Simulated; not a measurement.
**H3C2 (C2/m): least direct gap against volume**

The cell of H3C2 (C2/m) is scaled evenly and the response computed anew at each volume, on one mesh. The atoms keep their fractional positions.

Symmetry: C2/m, No. 12, monoclinic system. The conventional cell has a = 7.159 Å, b = 6.455 Å, c = 4.078 Å, α = 90.00°, β = 101.05°, γ = 90.00°. Around C on site i lie 3 H at 1.07 to 1.09 Å. C on site i has 1 C at 1.20 Å as nearest neighbours. Around H on site j lie 1 C at 1.07 Å. H on site i is surrounded by 1 C at 1.09 Å.

Method: PBE, independent particles, k-mesh 6×6×6 with interpolation inside its cells, Gaussian parameter 0.1 eV.

Launch of the response step: `dft run input.yaml --threads 4 --pin off --max-ram 8192MiB --backend cpu --events-out ev --progress --plain --runs-dir out`. The series took 5.3 min in all, on 4 threads of AMD EPYC (Zen 3) (shared host).

| V/V₀ | V (Å³, primitive cell) | least direct gap (eV) |
| --- | --- | --- |
| 0.94 | 86.93 | 5.4017 |
| 0.96 | 88.78 | 5.3618 |
| 0.98 | 90.63 | 5.3222 |
| 1.00 | 92.48 | 5.2827 |
| 1.02 | 94.33 | 5.2435 |
| 1.04 | 96.18 | 5.2043 |
| 1.06 | 98.03 | ? |

For small changes the quantity should be close to linear in ln V.

Working, on the rows shown:

| x = ln(V/V₀) | y = least direct gap |
| --- | --- |
| -0.0618754 | 5.4017 |
| -0.040822 | 5.3618 |
| -0.0202027 | 5.3222 |
| 0 | 5.2827 |
| 0.0198026 | 5.2435 |
| 0.0392207 | 5.2043 |

Means: x̄ = -0.010646, ȳ = 5.3027. Σ(x − x̄)(y − ȳ) = -0.01396, Σ(x − x̄)² = 0.007154. Slope = -0.01396 / 0.007154 = -1.952; intercept = ȳ − slope · x̄ = 5.2819. The line misses the rows shown by at most 0.0011 eV.

**Question.** Predict the last column of the withheld row from the fit.

**Answer.** At x = 0.058269 the line gives y = 5.1682 eV. The run gave 5.1656 eV, so the extrapolation is off by 0.0026 eV, 1.1 % of the range in the table.

Between the rows on either side of x = 0 the slope is (5.2435 − 5.3222) / (0.019803 − (-0.020203)) = -1.967. That is a volume deformation potential of -2.0 eV: the least direct gap on this mesh widens by 20 meV for each per cent of compression. The cell comes from an older database entry, whose edges can be off by a per cent or so. PBE gaps are as a rule too small.
